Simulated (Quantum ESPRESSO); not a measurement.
# MgO (Periclase): functionals and potentials for phonons

How much do the vibrations of MgO (Periclase) move from one level of theory to another?

Program: Quantum ESPRESSO 7.5. Level of theory: DFT LDA, scalar-relativistic, plane waves, PseudoDojo norm-conserving pseudopotentials. Results are calculated unless marked as measured.

**Measured values to reproduce.**

“Band gap bowing in NixMg1−xO” (2016, pmc:4977526) quotes from earlier work for MgO, rock-salt (unstrained reference value): lattice constant a (cubic lattice constant, quoted from earlier experiment) 4.212 Å [literature experimental value used as input for Vegard's law in the calculations; sample …].

“Infrared Optical Properties of Ferropericlase (Mg1-xFexO): Experiment and Theory” (2007, arxiv:0704.2267) reports for MgO, rocksalt, by infrared reflectance, oscillator fit (wedged single crystal slab, 295 K): ε∞ (high-frequency dielectric constant) 2.95 ± 0.1; infrared mode (TO phonon at Gamma (T1u)) 396.5 cm⁻¹.

Report form: the programs' logs are mostly left out.

The database entry behind the starting cell differs from later determinations by our own check (about 0.1 % long), so it need not match the best structure at ambient conditions.

## (1) The starting structure

Symmetry: Fm-3m, No. 225, cubic system. Conventional cell: a = 4.217 Å, b = 4.217 Å, c = 4.217 Å, α = 90.00°, β = 90.00°, γ = 90.00°. Nearest to Mg lie 6 O at 2.11 Å. Nearest to O lie 6 Mg at 2.11 Å. Farther neighbours and most contacts between anions are not listed.

## (2) A first look

A cheap run with smearing and empty bands tells whether the crystal has a gap, which decides between fixed occupations and smearing later on.

Input file probe.in:

```
&CONTROL
  calculation = 'scf'
  prefix      = 'x'
  outdir      = './tmp'
  pseudo_dir  = './pseudo'
  tprnfor     = .true.
  tstress     = .true.
  verbosity   = 'high'
/
&SYSTEM
  ibrav       = 0
  nat         = 2
  ntyp        = 2
  ecutwfc     = 84.0
  occupations = 'smearing'
  smearing    = 'gaussian'
  degauss     = 0.01
/
&ELECTRONS
  conv_thr         = 1.0d-07
  mixing_beta      = 0.7
  electron_maxstep = 100
/
ATOMIC_SPECIES
 Mg     24.3050  Mg.upf
 O      15.9990  O.upf
CELL_PARAMETERS angstrom
    -2.108500000    0.000000000    2.108500000
     0.000000000    2.108500000    2.108500000
    -2.108500000    2.108500000    0.000000000
ATOMIC_POSITIONS crystal
 Mg     0.000000000   0.000000000   0.000000000
 O      0.500000000   0.500000000   0.500000000
K_POINTS automatic
 8 8 8 0 0 0
```

Started as:

```bash
OMP_NUM_THREADS=1 mpirun -n 4 pw.x -nk 4 -in probe.in > probe.out
```

Elapsed: 3 s, on 4 MPI ranks of Arm Neoverse V1, shared host.

This step gave:

* volume per atom: 9.374 Å³
* pressure: -6.528 GPa
* gap on the k-mesh: 4.655 eV

A gap of 4.7 eV opens on this mesh, so the crystal is taken as an insulator; the start stands at -6.5 GPa.

## (3) Relaxation

The relaxation runs at a cutoff a fifth above that of the response, since stress converges more slowly with the basis than frequencies do. Forces and stress are brought to rest with tight thresholds.

Input file relax.in:

```
&CONTROL
  calculation   = 'vc-relax'
  prefix        = 'x'
  outdir        = './tmp'
  pseudo_dir    = './pseudo'
  tprnfor       = .true.
  tstress       = .true.
  forc_conv_thr = 2.0d-05
  etot_conv_thr = 1.0d-07
  nstep         = 40
/
&SYSTEM
  ibrav       = 0
  nat         = 2
  ntyp        = 2
  ecutwfc     = 101
  occupations = 'fixed'
  nbnd        = 10
/
&ELECTRONS
  conv_thr         = 1.0d-11
  mixing_beta      = 0.7
  electron_maxstep = 100
/
&IONS
/
&CELL
  press_conv_thr = 0.2
/
ATOMIC_SPECIES
 Mg     24.3050  Mg.upf
 O      15.9990  O.upf
CELL_PARAMETERS angstrom
    -2.108500000    0.000000000    2.108500000
     0.000000000    2.108500000    2.108500000
    -2.108500000    2.108500000    0.000000000
ATOMIC_POSITIONS crystal
 Mg     0.000000000   0.000000000   0.000000000
 O      0.500000000   0.500000000   0.500000000
K_POINTS automatic
 10 10 10 0 0 0
```

Started as:

```bash
OMP_NUM_THREADS=1 mpirun -n 4 pw.x -nk 4 -in relax.in > relax.out
```

The job ended after 23 s (4 MPI ranks; 92 s of CPU time).

Relaxation path:

```tsv
step	energy less that of the first step (eV)	largest force (eV/Å)	pressure (GPa)	volume (Å³)
1	0.0000	0.0000	-6.43	18.75
2	-0.0149	0.0000	-1.29	18.14
3	-0.0155	0.0000	0.09	17.99
4	-0.0155	0.0000	0.00	18.00
5	-0.0155	0.0000	0.00	18.00
6	-0.0155	0.0000	0.00	18.00
```

```tsv
conventional cell, symmetrised	before	after	change
a (Å)	4.217	4.160	-1.3 %
b (Å)	4.217	4.160	-1.3 %
c (Å)	4.217	4.160	-1.3 %
volume (Å³/atom)	9.37	9.00	-4.0 %
```

The relaxed structure:

```
CELL_PARAMETERS angstrom
-2.08016 0.00000 2.08016
0.00000 2.08016 2.08016
-2.08016 2.08016 0.00000
ATOMIC_POSITIONS crystal
Mg 0.00000 0.00000 0.00000
O 0.50000 0.50000 0.50000
```

The last row of the table of steps is pw.x's closing run on a basis chosen anew for the final cell, so its energy can jump.

Read from the output:

| Item | Value |
| --- | --- |
| volume per atom | 9.001 Å³ |
| pressure | -0.004 GPa |
| gap on the k-mesh | 5.062 eV |

The volume changes by -4.0 % from the cell with which this run began.

## (4) Self-consistent run for the response

The response is built on this ground state, so it is converged far tighter than an energy would need. With a gap, occupations are fixed, which also allows the response to an electric field.

Input file scf.in:

```
&CONTROL
  calculation = 'scf'
  prefix      = 'x'
  outdir      = './tmp'
  pseudo_dir  = './pseudo'
  tprnfor     = .true.
  tstress     = .true.
/
&SYSTEM
  ibrav       = 0
  nat         = 2
  ntyp        = 2
  ecutwfc     = 84.0
  occupations = 'fixed'
  nbnd        = 10
/
&ELECTRONS
  conv_thr         = 1.0d-12
  mixing_beta      = 0.7
  electron_maxstep = 100
/
ATOMIC_SPECIES
 Mg     24.3050  Mg.upf
 O      15.9990  O.upf
CELL_PARAMETERS angstrom
    -2.080162565    0.000000000    2.080162565
     0.000000000    2.080162565    2.080162565
    -2.080162565    2.080162565    0.000000000
ATOMIC_POSITIONS crystal
 Mg     0.000000000   0.000000000   0.000000000
 O      0.500000000   0.500000000   0.500000000
K_POINTS automatic
 12 12 12 0 0 0
```

Started as:

```bash
OMP_NUM_THREADS=1 mpirun -n 4 pw.x -nk 4 -in scf.in > scf.out
```

Elapsed: 9.2 s, on 4 MPI ranks; 36 s of CPU time.

Read from the output:

```
pressure : -0.064 GPa
```

The cell stands at -0.064 GPa, close enough for phonons.

## (5) Linear response at Γ

At q = 0 one unit cell holds all displacements; symmetry groups them into irreducible representations that are solved one by one. The response to a field gives ε∞ and the Born charges, which polar modes need.

Input file ph.in:

```
phonons
&INPUTPH
  prefix = 'x'
  outdir = './tmp'
  fildyn = 'g.dyn'
  tr2_ph = 1.0d-18
  epsil  = .true.
/
0.000000000000 0.000000000000 0.000000000000
```

Started as:

```bash
OMP_NUM_THREADS=1 mpirun -n 4 ph.x -nk 4 -in ph.in > ph.out
```

Run time: 2.1 min. Hardware: 4 MPI ranks.

Read from the output:

| Item | Value |
| --- | --- |
| miss of the charge sum rule | 2.70e-4 e |
| largest acoustic frequency at the zone centre before the sum rule | 3.14 cm⁻¹ |
| highest optical zone-centre mode (no LO-TO term) | 409.2 cm⁻¹ |
| lowest optical zone-centre mode | 409.2 cm⁻¹ |
| mean high-frequency dielectric constant | 3.171 |
| largest Born charge in size (third of the trace) | 1.972 e |

Born charge (rows field, columns displacement), before the sum rule (e), principal values of the symmetric part by kind of site:

```tsv
atom	atoms with these values	low	middle	high	mean
Mg1	1	1.97	1.97	1.97	1.97
O2	1	-1.97	-1.97	-1.97	-1.97
```

In full for Mg1:

```
1.97 0.00 0.00
0.00 1.97 0.00
0.00 0.00 1.97
```

High-frequency dielectric tensor:

```
3.17 0.00 0.00
0.00 3.17 0.00
0.00 0.00 3.17
```

The acoustic modes at Γ come out as far as 3.1 cm⁻¹ from zero, where they should vanish, a small numerical error; the Born charges miss their sum rule by 2.7e-4 e, which is good.

## (6) Modes with the sum rule

A rigid shift of the crystal must cost nothing, but grids and finite bases break this; the acoustic sum rule is imposed before the matrix is diagonalised again. With Born charges the intensities follow, and the static dielectric tensor.

Input file dynmat.in:

```
&INPUT
  fildyn = 'g.dyn'
  asr    = 'simple'
  fileig = 'dynmat.eig'
  lperm  = .true.
/
```

Started as:

```bash
dynmat.x -in dynmat.in > dynmat.out
```

It took 0.46 s on 1 thread.

This step gave:

| Item | Value |
| --- | --- |
| mean static dielectric constant | 9.750 |

Unit eigenvectors of the mass-weighted matrix after the sum rule; no LO-TO term. Modes at Γ, with each element's share of the kinetic energy:

```tsv
mode	frequency (cm⁻¹)	symmetry	Mg %	O %
1	0.0	acoustic	60	40
2	0.0	acoustic	60	40
3	0.0	acoustic	60	40
4	409.2	T1u	40	60
5	409.2	T1u	40	60
6	409.2	T1u	40	60
```

Displacements in mode 5 (409.2 cm⁻¹), the largest set to 1:
```
Mg1  0.00  0.00 -0.66
O2   0.00  0.00  1.00
```

Degenerate modes summed, no LO-TO term. Infrared lines, with heights relative to the strongest:

```tsv
position (cm⁻¹)	lines merged	label	IR intensity, relative
409	3	T1u	100
```

Static dielectric tensor (ions relaxed, fixed cell):

```
9.75 0.00 0.00
0.00 9.75 0.00
0.00 0.00 9.75
```

The rule moves no optical mode by more than 0.1 cm⁻¹.

## (7) The LO-TO splitting (1 0 0)

A longitudinal polar mode sets up a macroscopic field that stiffens it; the term hangs on the direction from which q goes to zero.

Input file dynmat.in:

```
&INPUT
  fildyn = 'g.dyn'
  asr    = 'simple'
  fileig = 'dynmat.eig'
  q(1)   = 1.0
  q(2)   = 0.0
  q(3)   = 0.0
/
```

Started as:

```bash
dynmat.x -in dynmat.in > dynmat.out
```

Wall time 0.46 s (1 thread).

Numbers from this step:

```yaml
highest_mode_moved_by_the_lo_to_term: 717.4 cm⁻¹
```

Zone-centre frequencies as printed; negative means imaginary. Modes:

```tsv
mode	frequency (cm⁻¹)
1	0
2	0
3	0
4	409.2
5	409.2
6	717.4
```

The field moves one mode, from 409 to 717 cm⁻¹; the others stay.

## (8) Relaxation, PBEsol, PseudoDojo NC

Each level has its own equilibrium cell, and frequencies belong to that cell.

The potential files change with the level, under the same file names as before.

This step: DFT PBEsol, scalar-relativistic, plane waves, PseudoDojo norm-conserving pseudopotentials (Quantum ESPRESSO 7.5).

Changes to relax.in since step 3:

```diff
@@ -33,5 +33,5 @@
 CELL_PARAMETERS angstrom
-    -2.108500000    0.000000000    2.108500000
-     0.000000000    2.108500000    2.108500000
-    -2.108500000    2.108500000    0.000000000
+    -2.080162565    0.000000000    2.080162565
+     0.000000000    2.080162565    2.080162565
+    -2.080162565    2.080162565    0.000000000
 ATOMIC_POSITIONS crystal
```

Started as:

```bash
OMP_NUM_THREADS=1 mpirun -n 4 pw.x -nk 4 -in relax.in > relax.out
```

Elapsed: 21 s, on 4 MPI ranks; 82 s of CPU time.

Relaxation path:

```tsv
step	energy less that of the first step (eV)	largest force (eV/Å)	pressure (GPa)	volume (Å³)
1	0.0000	0.0000	6.55	18.00
2	-0.0137	0.0000	0.83	18.61
3	-0.0140	0.0000	0.05	18.70
4	-0.0140	0.0000	0.00	18.71
5	-0.0140	0.0000	0.00	18.71
```

```tsv
conventional cell, symmetrised	before	after	change
a (Å)	4.160	4.214	+1.3 %
b (Å)	4.160	4.214	+1.3 %
c (Å)	4.160	4.214	+1.3 %
volume (Å³/atom)	9.00	9.35	+3.9 %
```

The relaxed structure:

```
Mg O
1.0
    -2.10698    0.00000    2.10698
     0.00000    2.10698    2.10698
    -2.10698    2.10698    0.00000
Mg O
1 1
Direct
  0.00000 0.00000 0.00000
  0.50000 0.50000 0.50000
```

This step gave:

```
volume per atom   : 9.354 Å³
pressure          : 0.004 GPa
gap on the k-mesh : 4.651 eV
```

The volume changes by +3.9 % from the cell with which this run began.

## (9) Ground state, PBEsol, PseudoDojo NC

Changes to scf.in since step 4:

```diff
@@ -25,5 +25,5 @@
 CELL_PARAMETERS angstrom
-    -2.080162565    0.000000000    2.080162565
-     0.000000000    2.080162565    2.080162565
-    -2.080162565    2.080162565    0.000000000
+    -2.106979595    0.000000000    2.106979595
+     0.000000000    2.106979595    2.106979595
+    -2.106979595    2.106979595    0.000000000
 ATOMIC_POSITIONS crystal
```

Started as:

```bash
OMP_NUM_THREADS=1 mpirun -n 4 pw.x -nk 4 -in scf.in > scf.out
```

Run time: 7.3 s. Hardware: 4 MPI ranks; 29 s of CPU time.

Read from the output:

```
pressure : -0.05200 GPa
```

## (10) Linear response at Γ, PBEsol, PseudoDojo NC

It starts from a fresh copy of the ground state of step 9.

ph.in is that of step 5.

Started as:

```bash
OMP_NUM_THREADS=1 mpirun -n 4 ph.x -nk 4 -in ph.in > ph.out
```

The job ended after 2.1 min (4 MPI ranks; 8.3 min of CPU time).

Read from the output:

| Property | Result |
| --- | --- |
| miss of the charge sum rule | 3.30e-4 e |
| largest acoustic frequency at the zone centre before the sum rule | -24.43 cm⁻¹ |
| highest optical zone-centre mode (no LO-TO term) | 385.3 cm⁻¹ |
| lowest optical zone-centre mode | 385.3 cm⁻¹ |
| mean high-frequency dielectric constant | 3.234 |
| largest Born charge in size (third of the trace) | 1.986 e |

Born charge (rows field, columns displacement), before the sum rule (e), principal values of the symmetric part by kind of site:

```tsv
atom	atoms with these values	low	middle	high	mean
Mg1	1	1.99	1.99	1.99	1.99
O2	1	-1.99	-1.99	-1.99	-1.99
```

In full for O2:

```
-1.99  0.00  0.00
 0.00 -1.99  0.00
 0.00  0.00 -1.99
```

The acoustic modes at Γ come out as far as 24.4 cm⁻¹ from zero, where they should vanish, a sizeable error of basis and grid or of the response kernel of this functional; the Born charges miss their sum rule by 3.3e-4 e, which is good.

## (11) Modes with the sum rule, PBEsol, PseudoDojo NC

Input file dynmat.in:

```
&INPUT
  fildyn = 'g.dyn'
  asr    = 'simple'
  fileig = 'dynmat.eig'
  lperm  = .true.
/
```

Started as:

```bash
dynmat.x -in dynmat.in > dynmat.out
```

It took 0.46 s on 1 thread.

This step gave:

```
highest optical zone-centre mode (no LO-TO term) : 386.8 cm⁻¹
lowest optical zone-centre mode                  : 386.8 cm⁻¹
mean static dielectric constant                  : 10.42
```

Unit eigenvectors of the mass-weighted matrix after the sum rule; no LO-TO term. Modes at Γ, with each element's share of the kinetic energy:

```tsv
mode	frequency (cm⁻¹)	symmetry	Mg %	O %
1	0.0	acoustic	60	40
2	0.0	acoustic	60	40
3	0.0	acoustic	60	40
4	386.8	T1u	40	60
5	386.8	T1u	40	60
6	386.8	T1u	40	60
```

With PBEsol and PseudoDojo NC the highest optical mode lies at 387 cm⁻¹, -5.5 % from the first level, in a cell 3.9 % larger.

## (12) A frozen mode, PBEsol, PseudoDojo NC

The atoms are moved along one mode, by 0.015 Å at most in any Cartesian component, and the restoring forces give its frequency without the response code: a check of the response kernel of this functional.

Input file frozen.in:

```
&CONTROL
  calculation = 'scf'
  prefix      = 'x'
  outdir      = './tmp'
  pseudo_dir  = './pseudo'
  tprnfor     = .true.
/
&SYSTEM
  ibrav       = 0
  nat         = 2
  ntyp        = 2
  ecutwfc     = 84.0
  occupations = 'fixed'
  nbnd        = 10
/
&ELECTRONS
  conv_thr         = 1.0d-11
  mixing_beta      = 0.7
  electron_maxstep = 100
/
ATOMIC_SPECIES
 Mg     24.3050  Mg.upf
 O      15.9990  O.upf
CELL_PARAMETERS angstrom
    -2.106979595    0.000000000    2.106979595
     0.000000000    2.106979595    2.106979595
    -2.106979595    2.106979595    0.000000000
ATOMIC_POSITIONS crystal
 Mg     0.002342840  -0.002342840   0.002342840
 O      0.496440402   0.503559598   0.496440402
K_POINTS automatic
 12 12 12 0 0 0
```

Started as:

```bash
OMP_NUM_THREADS=1 mpirun -n 4 pw.x -nk 4 -in frozen.in > frozen.out
```

The job ended after 13 s (4 MPI ranks; 52 s of CPU time).

Read from the output:

- frequency from the forces: 389.5 cm⁻¹
- frequency from linear response: 386.8 cm⁻¹

The forces give 389.5 cm⁻¹ against 386.8 cm⁻¹ from linear response after the sum rule and 385.3 cm⁻¹ before it.

## (13) Relaxation, PBE, PseudoDojo NC

The potential files change with the level, under the same file names as before.

This step: DFT PBE, scalar-relativistic, plane waves, PseudoDojo norm-conserving pseudopotentials (Quantum ESPRESSO 7.5).

relax.in is that of step 8.

Started as:

```bash
OMP_NUM_THREADS=1 mpirun -n 4 pw.x -nk 4 -in relax.in > relax.out
```

It took 23 s on 4 MPI ranks; 91 s of CPU time.

Step by step:

```tsv
step	energy less that of the first step (eV)	largest force (eV/Å)	pressure (GPa)	volume (Å³)
1	0.0000	0.0000	11.27	18.00
2	-0.0401	0.0000	1.38	19.06
3	-0.0408	0.0000	0.13	19.21
4	-0.0408	0.0000	0.00	19.23
5	-0.0408	0.0000	0.00	19.23
6	-0.0409	0.0000	0.01	19.23
```

```tsv
conventional cell, symmetrised	before	after	change
a (Å)	4.160	4.253	+2.2 %
b (Å)	4.160	4.253	+2.2 %
c (Å)	4.160	4.253	+2.2 %
volume (Å³/atom)	9.00	9.62	+6.8 %
```

Final coordinates:

```
CELL_PARAMETERS angstrom
-2.12643 0.00000 2.12643
0.00000 2.12643 2.12643
-2.12643 2.12643 0.00000
ATOMIC_POSITIONS crystal
Mg 0.00000 0.00000 0.00000
O 0.50000 0.50000 0.50000
```

This step gave:

| Property | Result |
| --- | --- |
| volume per atom | 9.615 Å³ |
| pressure | 0.007000 GPa |
| gap on the k-mesh | 4.489 eV |

The volume changes by +6.8 % from the cell with which this run began.

## (14) Ground state, PBE, PseudoDojo NC

Changes to scf.in since step 9:

```diff
@@ -25,5 +25,5 @@
 CELL_PARAMETERS angstrom
-    -2.106979595    0.000000000    2.106979595
-     0.000000000    2.106979595    2.106979595
-    -2.106979595    2.106979595    0.000000000
+    -2.126432644    0.000000000    2.126432644
+     0.000000000    2.126432644    2.126432644
+    -2.126432644    2.126432644    0.000000000
 ATOMIC_POSITIONS crystal
```

Started as:

```bash
OMP_NUM_THREADS=1 mpirun -n 4 pw.x -nk 4 -in scf.in > scf.out
```

Elapsed: 9.3 s, on 4 MPI ranks.

Numbers from this step:

| Property | Result |
| --- | --- |
| pressure | -0.04400 GPa |

## (15) Zone-centre response, PBE, PseudoDojo NC

It starts from a fresh copy of the ground state of step 14.

ph.in is that of step 10.

Started as:

```bash
OMP_NUM_THREADS=1 mpirun -n 4 ph.x -nk 4 -in ph.in > ph.out
```

Elapsed: 2.2 min, on 4 MPI ranks; 8.7 min of CPU time.

This step gave:

| Quantity | Value |
| --- | --- |
| miss of the charge sum rule | 5.60e-4 e |
| largest acoustic frequency at the zone centre before the sum rule | 58.67 cm⁻¹ |
| highest optical zone-centre mode (no LO-TO term) | 369.7 cm⁻¹ |
| lowest optical zone-centre mode | 369.7 cm⁻¹ |
| mean high-frequency dielectric constant | 3.228 |
| largest Born charge in size (third of the trace) | 2.001 e |

Born charge (rows field, columns displacement), before the sum rule (e), principal values of the symmetric part by kind of site:

```tsv
atom	atoms with these values	low	middle	high	mean
Mg1	1	2.00	2.00	2.00	2.00
O2	1	-2.00	-2.00	-2.00	-2.00
```

In full for Mg1:

```
2.00 0.00 0.00
0.00 2.00 0.00
0.00 0.00 2.00
```

The acoustic modes at Γ come out as far as 58.7 cm⁻¹ from zero, where they should vanish, a sizeable error of basis and grid; the Born charges miss their sum rule by 5.6e-4 e, which is good.

## (16) Zone-centre analysis, PBE, PseudoDojo NC

dynmat.in is that of step 11.

Started as:

```bash
dynmat.x -in dynmat.in > dynmat.out
```

Elapsed: 0.46 s, on 1 thread.

Read from the output:

```
highest optical zone-centre mode (no LO-TO term) : 366.4 cm⁻¹
lowest optical zone-centre mode                  : 366.4 cm⁻¹
mean static dielectric constant                  : 11.14
```

Unit eigenvectors of the mass-weighted matrix after the sum rule; no LO-TO term. Modes at Γ, with each element's share of the kinetic energy:

```tsv
mode	frequency (cm⁻¹)	symmetry	Mg %	O %
1	0.0	acoustic	60	40
2	0.0	acoustic	60	40
3	0.0	acoustic	60	40
4	366.4	T1u	40	60
5	366.4	T1u	40	60
6	366.4	T1u	40	60
```

With PBE and PseudoDojo NC the highest optical mode lies at 366 cm⁻¹, -10.5 % from the first level, in a cell 6.8 % larger.

## (17) Check by a frozen phonon, PBE, PseudoDojo NC

Changes to frozen.in since step 12:

```diff
@@ -24,8 +24,8 @@
 CELL_PARAMETERS angstrom
-    -2.106979595    0.000000000    2.106979595
-     0.000000000    2.106979595    2.106979595
-    -2.106979595    2.106979595    0.000000000
+    -2.126432644    0.000000000    2.126432644
+     0.000000000    2.126432644    2.126432644
+    -2.126432644    2.126432644    0.000000000
 ATOMIC_POSITIONS crystal
- Mg     0.002342840  -0.002342840   0.002342840
- O      0.496440402   0.503559598   0.496440402
+ Mg     0.002321408  -0.002321408   0.002321408
+ O      0.496472966   0.503527034   0.496472966
 K_POINTS automatic
```

Started as:

```bash
OMP_NUM_THREADS=1 mpirun -n 4 pw.x -nk 4 -in frozen.in > frozen.out
```

Elapsed: 15 s, on 4 MPI ranks.

Numbers from this step:

- frequency from the forces: 370.8 cm⁻¹
- frequency from linear response: 366.4 cm⁻¹

The forces give 370.8 cm⁻¹ against 366.4 cm⁻¹ from linear response after the sum rule and 369.7 cm⁻¹ before it; forces and raw response share the error of the grid, so this doesn't settle which value is nearer the converged one.

[end of part 1 of 2]

[Host names and launcher messages were left out of these logs when they were recorded.]

[Logs are printed without paths, hosts, clocks, repeated set-up lines and the standing remarks that a program may print on its own settings, such as how far it seeks lower states.]

[Hosts, paths, dates, database ids (printed as entryN), source tags and the programs' standing remarks are cut or masked in the printed files.]
